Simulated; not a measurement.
# B_Mg in MgF2 (P4_2/mnm): charge-transition levels and formation energies

Aim: at which Fermi levels does B_Mg in MgF2 (P4_2/mnm) change its charge? The model is a cell of 72 host atoms with 1 Mg taken out and 1 B put in.

Calculated with an electronic-structure code; place-levels on PBEsol runs: charge-transition levels and formation energies with image-charge correction and potential alignment at the atomic sites; PAW set soft_1.

### 1. The structure

The cell holds 72 atoms: 23 Mg, 48 F and 1 B. Cell: a = 9.279 Å, b = 9.279 Å, c = 9.191 Å, α = 90.0°, β = 90.0°, γ = 90.0°. It derives from MgF2 (space group P4_2/mnm). Nearest the centre at fractional (0.500, 0.500, 0.667): B68 at 0.00 Å, F15 at 1.99 Å, F71 at 1.99 Å, F28 at 2.00 Å, F54 at 2.00 Å, F34 at 2.00 Å, F48 at 2.00 Å, Mg62 at 3.06 Å.

As a file:

```xyz
72
Lattice="9.2787 0.0000 0.0000 0.0000 9.2787 0.0000 0.0000 0.0000 9.1909" Properties=species:S:1:pos:R:3 pbc="T T T"
Mg    2.3197    2.3197    1.5318
Mg    0.0000    0.0000    0.0000
F     3.2315    3.2315    0.0000
F     3.7276    0.9118    1.5318
F     1.4079    1.4079    0.0000
F     0.9118    3.7276    1.5318
Mg    2.3197    2.3197    4.5955
Mg    0.0000    0.0000    3.0636
F     3.2315    3.2315    3.0636
F     3.7276    0.9118    4.5955
F     1.4079    1.4079    3.0636
F     0.9118    3.7276    4.5955
Mg    2.3197    2.3197    7.6591
Mg    0.0000    0.0000    6.1273
F     3.2315    3.2315    6.1273
F     3.7276    0.9118    7.6591
F     1.4079    1.4079    6.1273
F     0.9118    3.7276    7.6591
Mg    2.3197    6.9591    1.5318
Mg    0.0000    4.6394    0.0000
F     3.2315    7.8709    0.0000
F     3.7276    5.5512    1.5318
F     1.4079    6.0472    0.0000
F     0.9118    8.3669    1.5318
Mg    2.3197    6.9591    4.5955
Mg    0.0000    4.6394    3.0636
F     3.2315    7.8709    3.0636
F     3.7276    5.5512    4.5955
F     1.4079    6.0472    3.0636
F     0.9118    8.3669    4.5955
Mg    2.3197    6.9591    7.6591
Mg    0.0000    4.6394    6.1273
F     3.2315    7.8709    6.1273
F     3.7276    5.5512    7.6591
F     1.4079    6.0472    6.1273
F     0.9118    8.3669    7.6591
Mg    6.9591    2.3197    1.5318
Mg    4.6394    0.0000    0.0000
F     7.8709    3.2315    0.0000
F     8.3669    0.9118    1.5318
F     6.0472    1.4079    0.0000
F     5.5512    3.7276    1.5318
Mg    6.9591    2.3197    4.5955
Mg    4.6394    0.0000    3.0636
F     7.8709    3.2315    3.0636
F     8.3669    0.9118    4.5955
F     6.0472    1.4079    3.0636
F     5.5512    3.7276    4.5955
Mg    6.9591    2.3197    7.6591
Mg    4.6394    0.0000    6.1273
F     7.8709    3.2315    6.1273
F     8.3669    0.9118    7.6591
F     6.0472    1.4079    6.1273
F     5.5512    3.7276    7.6591
Mg    6.9591    6.9591    1.5318
Mg    4.6394    4.6394    0.0000
F     7.8709    7.8709    0.0000
F     8.3669    5.5512    1.5318
F     6.0472    6.0472    0.0000
F     5.5512    8.3669    1.5318
Mg    6.9591    6.9591    4.5955
Mg    4.6394    4.6394    3.0636
F     7.8709    7.8709    3.0636
F     8.3669    5.5512    4.5955
F     6.0472    6.0472    3.0636
F     5.5512    8.3669    4.5955
Mg    6.9591    6.9591    7.6591
B     4.6394    4.6394    6.1273
F     7.8709    7.8709    6.1273
F     8.3669    5.5512    7.6591
F     6.0472    6.0472    6.1273
F     5.5512    8.3669    7.6591
```

The host's dielectric constants go in as inputs: (2.03, 2.03, 2.06) for the electrons alone, (5.73, 5.73, 4.84) with the ions, from a response run on this crystal (DFPT, PBEsol) at that run's own cell.

The cell's shortest repeat is 9.2 Å.

### 2. Charge states

A transition level is the Fermi level at which two charge states cost the same, so each charge needs its own total energy, at its own relaxed structure.

Each atom starts 0.05 Å or so off its site in a random direction: a symmetric start keeps its symmetry, and would miss off-centre moves and Jahn–Teller distortions. Forces are taken at one point at (¼, ¼, ¼). The cell holds 1 electron more than the neutral one, with a uniform background that keeps it neutral on the whole.

The sampling was tested on the host first: at the k-points planned (1x1x1 shifted 0.25 0.25 0.25) its energy lies 0.000 eV an atom from the dense-mesh value, under the bound of 0.02 eV set for this test; that bounds the host's error, not the defect's.

One of the inputs; charge, spin and start change from state to state.

File qm1.relax/input.yaml:

```yaml
crystal:
  lattice:
    - [4.63936861, 0.0, 0.0]
    - [0.0, 4.63936861, 0.0]
    - [0.0, 0.0, 3.06364118]
  atoms:
    - { symbol: Mg, position: [0.5, 0.5, 0.5] }
    - { symbol: Mg, position: [0.0, 0.0, 0.0] }
    - { symbol: F, position: [0.69653738, 0.69653738, 0.0] }
    - { symbol: F, position: [0.80346262, 0.19653738, 0.5] }
    - { symbol: F, position: [0.30346262, 0.30346262, 0.0] }
    - { symbol: F, position: [0.19653738, 0.80346262, 0.5] }
  supercell: [2, 2, 3]
  defects: [{ substitution: { at: 67, symbol: B } }]
total_charge: -1
basis:
  ecutwfc: 420
  xc_grid: 2
hamiltonian:
  xc: pbesol
  pseudopotentials: { kind: paw, paw: { folder: soft_1 }, xc_functional: pbe }
kpoints:
  mp_grid: { grid: [1, 1, 1], shift: [0.25, 0.25, 0.25] }
scf:
  occupations: { method: fixed }
  max_iter: 100
output:
  forces: true
  charged_corrections: { epsilon: [2.03, 2.03, 2.06], static_epsilon: [5.73, 5.73, 4.84] }
relax:
  f_tol: 0.02
  max_steps: 80
  random_displacement: { amplitude: 0.05, seed: 4196 }
checkpoint:
  write: "../qm1.relax.run"
  compress: false
  write_wavefunctions: true
  write_every: 100000
```

Command:

```bash
$ dft run input.yaml --threads 4 --pin off --max-ram 7536MiB --backend cpu --events-out ev --progress --plain --runs-dir out
```

The relaxed structure is kept and the sampling changed to a 2×2×2 shifted mesh.

The run of this state that the levels use, under PBEsol:

File qm1.point/input.yaml:

```yaml
crystal:
  checkpoint: "../qm1.relax.run"
  host: checkpoint
total_charge: -1
basis:
  ecutwfc: 420
  xc_grid: 2
hamiltonian:
  xc: pbesol
  pseudopotentials: { kind: paw, paw: { folder: soft_1 }, xc_functional: pbe }
kpoints:
  mp_grid: { grid: [2, 2, 2], shift: [0.5, 0.5, 0.5] }
scf:
  occupations: { method: fermi_dirac, width: 0.01 }
  max_iter: 100
output:
  forces: true
  eigenvalues: true
  charged_corrections:
    epsilon: [2.03, 2.03, 2.06]
    static_epsilon: [5.73, 5.73, 4.84]
    defect_position: [0.5, 0.5, 0.666667]
  eigenstates: { localisation: true }
  populations: true
  band_densities: [{ bands: [v1, v1] }, { bands: [c1, c1] }]
  write_density: true
  write_potential: true
  volumetric_format: npy
  elf: true
checkpoint:
  read: "../qm1.relax.run"
  write: "../qm1.point.run"
  compress: false
  write_wavefunctions: false
  write_every: 100000
```

Relaxations under PBEsol at one point at (¼, ¼, ¼); times on 4 threads of Arm Neoverse V1, shared host:

| charge | moment (μB) | occupations | outcome | steps | largest displacement against the far atoms (Å) | time |
| --- | --- | --- | --- | --- | --- | --- |
| −1 | 0 | fixed | converged | 6 | 0.23 | 81 s |
| 0 | 1 | fixed | converged | 12 | 0.65 | 5.1 min |
| +1 | 0 | fixed | converged | 14 | 0.80 | 3 min |

Single points under PBEsol at a 2×2×2 shifted mesh; times on 4 threads of Arm Neoverse V1, shared host:

| charge | moment (μB) | occupations | outcome | time |
| --- | --- | --- | --- | --- |
| −1 | 0 | fermi-dirac | converged | 84 s |
| 0 | 1 | fermi-dirac | converged | 3.6 min |
| +1 | 0 | fermi-dirac | converged | 93 s |

Distances (Å) from B68 to the nearest atoms after relaxation with PBEsol:

| charge | moment (μB) | 1. | 2. | 3. | 4. | 5. | 6. |
| --- | --- | --- | --- | --- | --- | --- | --- |
| −1 | 0 | F 2.10 | F 2.12 | F 2.21 | F 2.22 | F 2.22 | F 2.23 |
| 0 | 1 | F 1.45 | F 1.47 | F 1.47 | F 2.56 | F 2.65 | F 2.65 |
| +1 | 0 | F 1.38 | F 1.40 | F 1.44 | F 1.46 | F 2.69 | F 2.71 |

### 3. place-levels, PBEsol

A charged cell interacts with its images and the background, and its potential has another zero than the host's. place-levels removes the first by a point-charge model, screened by the static dielectric constant since the ions have relaxed around the charge, and the second by comparing potentials at atoms far from the defect.

The host is a run of the defect-free crystal in the same cutoffs, grids and k-points, so that basis and sampling errors cancel in part in the differences. Its band edges come from a run of the primitive cell that searches the zone for them. The host is run in a cell of 18 atoms on a matching mesh. Chemical potentials are energies per atom of Mg (hcp) and B (alpha-rhombohedral (B12)), run with the same functional and cutoff.

File levels.point.yaml:

```yaml
host:
  run: host.point.run
  levels_from: { run: edges.point.run }
states: [qm1.point.run, q0_M1.point.run, qp1.point.run]
geometry_from:
  qm1.point.run: qm1.relax.run
  q0_M1.point.run: q0_M1.relax.run
  qp1.point.run: qp1.relax.run
  host.point.run: host.relax.run
chemical_potentials:
  Mg:
    energy: -1912.054729
    dataset: "<sha256 of the dataset>"
  B:
    energy: -152.669504
    dataset: <sha256 of the dataset>
epsilon: [2.03, 2.03, 2.06]
static_epsilon: [5.73, 5.73, 4.84]
vertical:
  - { from: qm1.point.run, to: qm1.point_neutral.run }
  - { from: qp1.point.run, to: qp1.point_neutral.run }
```

Command:

```bash
$ dft place-levels levels.point.yaml -- --threads 4 --pin off --max-ram 7536MiB
```

Numbers of over 12 decimals in the logs are rounded to 6 here.

Output:

```text
[... repeated set-up lines and file paths are left out, and long positions are rounded to six places ...]
(+1/0) 6.263 eV above the valence edge, 0.624 eV under the conduction edge
(0/-1) 6.634 eV above the valence edge, 0.253 eV under the conduction edge
formation energy of charge +1: +1.427 eV with the Fermi level at the valence edge
formation energy of charge 0: +7.690 eV with the Fermi level at the valence edge
formation energy of charge -1: +14.325 eV with the Fermi level at the valence edge
vertical -1 to 0: no energy, since no alignment is typed
  the change from vertical[0].from (qm1.point.run) to vertical[0].to (qm1.point_neutral.run): by its potential at epsilon [2.03, 2.03, 2.06] it stands at 0.500 0.502 0.667, with an rms radius of about 2.0 Å (1.1 1.1 1.2 Å across the planes of the cell's [...]
vertical +1 to 0: no energy, since no alignment is typed
  the change from vertical[1].from (qp1.point.run) to vertical[1].to (qp1.point_neutral.run): by its potential at epsilon [2.03, 2.03, 2.06] it stands at 0.493 0.591 0.021, with an rms radius of about 5.4 Å (3.0 2.8 3.5 Å across the planes of the cell's [...]
  edges by pbesol of host.levels_from (edges.point.run), its mesh sampled to repeats of 27.57 Å (the valence edge +0.099 eV and the conduction edge -0.585 eV from those of the host's own run), gap 6.887 eV; the host is sampled to repeats of 26.12 Å
  the defect's cells are sampled to repeats of 26.12 Å, like sampling
  charge +1: -82672.1647 eV with its correction of +0.214 eV, at epsilon [5.73, 5.73, 4.84], aligned at sites: -0.1930 eV, mean over 37 atomic sites at or beyond 4.60 Å from the defect at [0.5000, 0.5000, 0.6667], with +0.000000 for the charge's moments and [...]
  charge 0: +0.068 eV for its dipole among its images, +0.000 omitted
  charge -1: -82654.8571 eV with its correction of +0.502 eV, at epsilon [5.73, 5.73, 4.84], aligned at sites: -0.0951 eV, mean over 37 atomic sites at or beyond 4.60 Å from the defect at [0.5000, 0.5000, 0.6667], with -0.028903 for the charge's moments and [...]
  of states[2] (qp1.point.run): it parts from the run at its places by a charge that spreads by about 3.5 Å along one vector (1.6 Å or more is wide), by its potential at epsilon [2.03, 2.03, 2.06], taken for that of held ions (one typed too small widens it), [...]
  of states[1] (q0_M1.point.run): its alignment with the host at atomic sites is doubtful: the mean over the far sites moves by +0.0537 eV from their farther parts to their nearer, more than 0.05 eV. [...]
  of vertical[1].from (qp1.point.run): its displacements don't fall off away from the defect: farther atoms stand 0.044 Å off the host's places. [...]
  of vertical[1].to (qp1.point_neutral.run): its displacements don't fall off away from the defect: farther atoms stand 0.044 Å off the host's places. [...]
```

Wall time 0.4 s (4 threads of Arm Neoverse V1, shared host).

Levels between the charges placed, in eV above the valence top:

|  | gap (eV) | (+1/0) | (0/−1) |
| --- | --- | --- | --- |
| PBEsol | 6.89 | 6.26 | 6.63 |

Corrections by state:

| charge | moment (μB) | image terms and alignment (eV) | band filling (eV) | ε used | over the lowest of its charge, as the program ranks them, band filling apart (eV) |
| --- | --- | --- | --- | --- | --- |
| +1 | 0.0 | 0.214 | - | principal values (4.84, 5.73, 5.73) | 0.000 |
| 0 | 1.0 | 0.068 | - | - | 0.000 |
| −1 | 0.0 | 0.502 | - | principal values (4.84, 5.73, 5.73) | 0.000 |

The charged structures listed were also run neutral, and place-levels reads from each pair, by the potential or the spins, how wide the charge is by which they differ; that can be the carrier of either run.

| charge | rms radius (Å) | spread where it is widest against the cell (Å) | wide from (Å) | reading |
| --- | --- | --- | --- | --- |
| +1 | 5.4 | 3.49 | 1.59 | wide |
| −1 | 2.0 | 1.24 | 1.59 | narrow |

The neutral runs of these pairs need not share the spin of the lowest neutral state, and very wide values only mean spread over the cell.

From the program's caveats on the states, each cut to its opening words:

- charge +1: it parts from the run at its places by a charge that spreads by about 3.5 Å along one vector (1.6 Å or more is wide), by its potential at epsilon [2.03, 2.03, [...]
- charge +1: its alignment with the host at atomic sites is doubtful: the mean over the far sites moves by +0.0699 eV from their farther parts to their nearer, more than [...]
- charge +1: the far atoms show a dipole or second moment of the defect's charge, for which the correction takes or leaves out 0.081 eV: further moments aren't read, and [...]
- charge +1: its displacements don't fall off away from the defect: farther atoms stand 0.044 Å off the host's places
- charge 0 (1 μB): its alignment with the host at atomic sites is doubtful: the mean over the far sites moves by +0.0537 eV from their farther parts to their nearer, more than [...]
- charge 0 (1 μB): the far atoms show a dipole or second moment of the defect's charge, for which the correction takes or leaves out 0.068 eV: further moments aren't read, and [...]
- charge 0 (1 μB): its displacements don't fall off away from the defect: farther atoms stand 0.026 Å off the host's places
- charge 0 (1 μB): flagged: stability check not made

The host's formation energy from the elements is -3.531 eV per atom; it sets how far the chemical potentials can move.

Limit set by the element alone; other compounds of these elements are not counted. Chemical potentials from the elements' reference states: F 0.00 eV, Mg -10.59 eV, B 0.00 eV. Formation energies (F-rich), with the Fermi level at the valence top and at the conduction bottom (gap 6.89 eV):

| charge | at valence top (eV) | at conduction bottom (eV) | correction included (eV) |
| --- | --- | --- | --- |
| +1 | -9.17 | -2.28 | 0.21 |
| 0 | -2.90 | -2.90 | 0.07 |
| −1 | 3.73 | -3.16 | 0.50 |

(Fermi level (eV), lowest formation energy (eV)): (0.00, -9.17), (0.63, -8.54), (1.25, -7.91), (1.88, -7.29), (2.50, -6.66), (3.13, -6.04), (3.76, -5.41), (4.38, -4.78), (5.01, -4.16), (5.64, -3.53), (6.26, -2.90), (6.89, -3.16)

Limit set by the element alone; other compounds of these elements are not counted. Chemical potentials from the elements' reference states: Mg 0.00 eV, F -5.30 eV, B 0.00 eV. Formation energies (Mg-rich), with the Fermi level at the valence top and at the conduction bottom (gap 6.89 eV):

| charge | at valence top (eV) | at conduction bottom (eV) | correction included (eV) |
| --- | --- | --- | --- |
| +1 | 1.43 | 8.31 | 0.21 |
| 0 | 7.69 | 7.69 | 0.07 |
| −1 | 14.32 | 7.44 | 0.50 |

```json
{"Fermi level (eV)": "0.00", "lowest formation energy (eV)": "1.43"}
{"Fermi level (eV)": "0.63", "lowest formation energy (eV)": "2.05"}
{"Fermi level (eV)": "1.25", "lowest formation energy (eV)": "2.68"}
{"Fermi level (eV)": "1.88", "lowest formation energy (eV)": "3.30"}
{"Fermi level (eV)": "2.50", "lowest formation energy (eV)": "3.93"}
{"Fermi level (eV)": "3.13", "lowest formation energy (eV)": "4.56"}
{"Fermi level (eV)": "3.76", "lowest formation energy (eV)": "5.19"}
{"Fermi level (eV)": "4.38", "lowest formation energy (eV)": "5.81"}
{"Fermi level (eV)": "5.01", "lowest formation energy (eV)": "6.44"}
{"Fermi level (eV)": "5.64", "lowest formation energy (eV)": "7.06"}
{"Fermi level (eV)": "6.26", "lowest formation energy (eV)": "7.69"}
{"Fermi level (eV)": "6.89", "lowest formation energy (eV)": "7.44"}
```

### 4. Effect of the sampling

The relaxations' own energies give the levels at their sampling, for comparison.

File levels.relax_mesh.yaml:

```yaml
host:
  run: host.relax.run
  levels_from: { run: edges.relax.run }
states: [qm1.relax.run, q0_M1.relax.run, qp1.relax.run]
chemical_potentials:
  Mg:
    energy: -1912.054729
    dataset: "<sha256 of the dataset>"
  B:
    energy: -152.669504
    dataset: <sha256 of the dataset>
```

Command:

```bash
$ dft place-levels levels.relax_mesh.yaml -- --threads 4 --pin off --max-ram 7536MiB
```

Output:

```text
(+1/0) 6.264 eV above the valence edge, 0.623 eV under the conduction edge
(0/-1) 6.635 eV above the valence edge, 0.253 eV under the conduction edge
formation energy of charge +1: +1.427 eV with the Fermi level at the valence edge
formation energy of charge 0: +7.692 eV with the Fermi level at the valence edge
formation energy of charge -1: +14.326 eV with the Fermi level at the valence edge
  edges by pbesol of host.levels_from (edges.relax.run), its mesh sampled to repeats of 27.57 Å (the valence edge +0.099 eV and the conduction edge -0.585 eV from those of the host's own run), gap 6.887 eV; the host is sampled to repeats of 13.06 Å
[... the lines on each state left out ...]
```

The job ended after 0.15 s (4 threads).

Levels between neighbouring charges, in eV above the valence top:

|  | gap (eV) | (+1/0) | (0/−1) |
| --- | --- | --- | --- |
| one point at (¼, ¼, ¼) | 6.89 | 6.26 | 6.63 |
| a 2×2×2 shifted mesh | 6.89 | 6.26 | 6.63 |

Going from one point at (¼, ¼, ¼) to a 2×2×2 shifted mesh moves the levels that carry no band-filling term by up to 0.00 eV and formation energies against the elements by up to 0.00 eV.

### 5. What came out

```yaml
gap_of_the_host: 6.89 eV (PBEsol)
level_plus_1_over_0: 6.26 eV above the valence top
level_0_minus_1: 6.63 eV above the valence top
lowest_of_the_charges_placed_just_above_the_valence_top_0p02_ev: +1
lowest_of_the_charges_placed_just_below_the_conduction_bottom_0p02_ev: −1
lowest_formation_energy_at_mid_gap_of_the_charges_run_f_rich: -5.72 eV
lowest_formation_energy_at_mid_gap_of_the_charges_run_mg_rich: 4.87 eV
```

In words: Of the charges placed (−1, 0 and +1), the lowest changes at 6.26 eV (+1/0) and 6.63 eV (0/−1) above the valence top, in a gap of 6.89 eV. (0/−1) lies nearer to a band edge than the share of the finite-size correction in it (0.43 eV), and that correction holds for a localised charge alone. Charges above +1 and below −1 were not placed, so these runs say nothing of levels that involve them. States placed: +1 at 0 μB; 0 at 1 μB; −1 at 0 μB. Other spin states or structures, where not listed, weren't placed. B is taken at its element; compounds, which aren't counted here, bound the chemical potentials and would shift these formation energies. The lowest formation energy (F-rich) is negative across the gap, so the defect would form by itself: these chemical potentials lie beyond what competing compounds allow, or the host is unstable against it. Going from one point at (¼, ¼, ¼) to a 2×2×2 shifted mesh moves the levels that carry no band-filling term by up to 0.00 eV and formation energies against the elements by up to 0.00 eV. The program doubts the alignment of potentials for at least one state, a sign that the cell is small. Limits: PBEsol makes the gap too small and tends to spread out bound carriers; where a gas molecule sets a chemical potential or the host's formation energy, its binding is uncorrected.

[Logs are printed without paths, hosts, clocks, repeated set-up lines and the standing remarks that a program may print on its own settings, such as how far it seeks lower states.]

[Hosts, paths, dates, database ids (printed as entryN), source tags and the programs' standing remarks are cut or masked in the printed files.]

[Where a table of states has a column of steps, it counts the stored structures, which are thinned; the runs took as many ionic steps or more.]

[A defect's name tells the site on which it was built; relaxed atoms can leave that site.]

[For some hosts the program warned that the k-mesh of the response run may be too coarse for force constants and the static dielectric constant; such warnings are not shown here.]
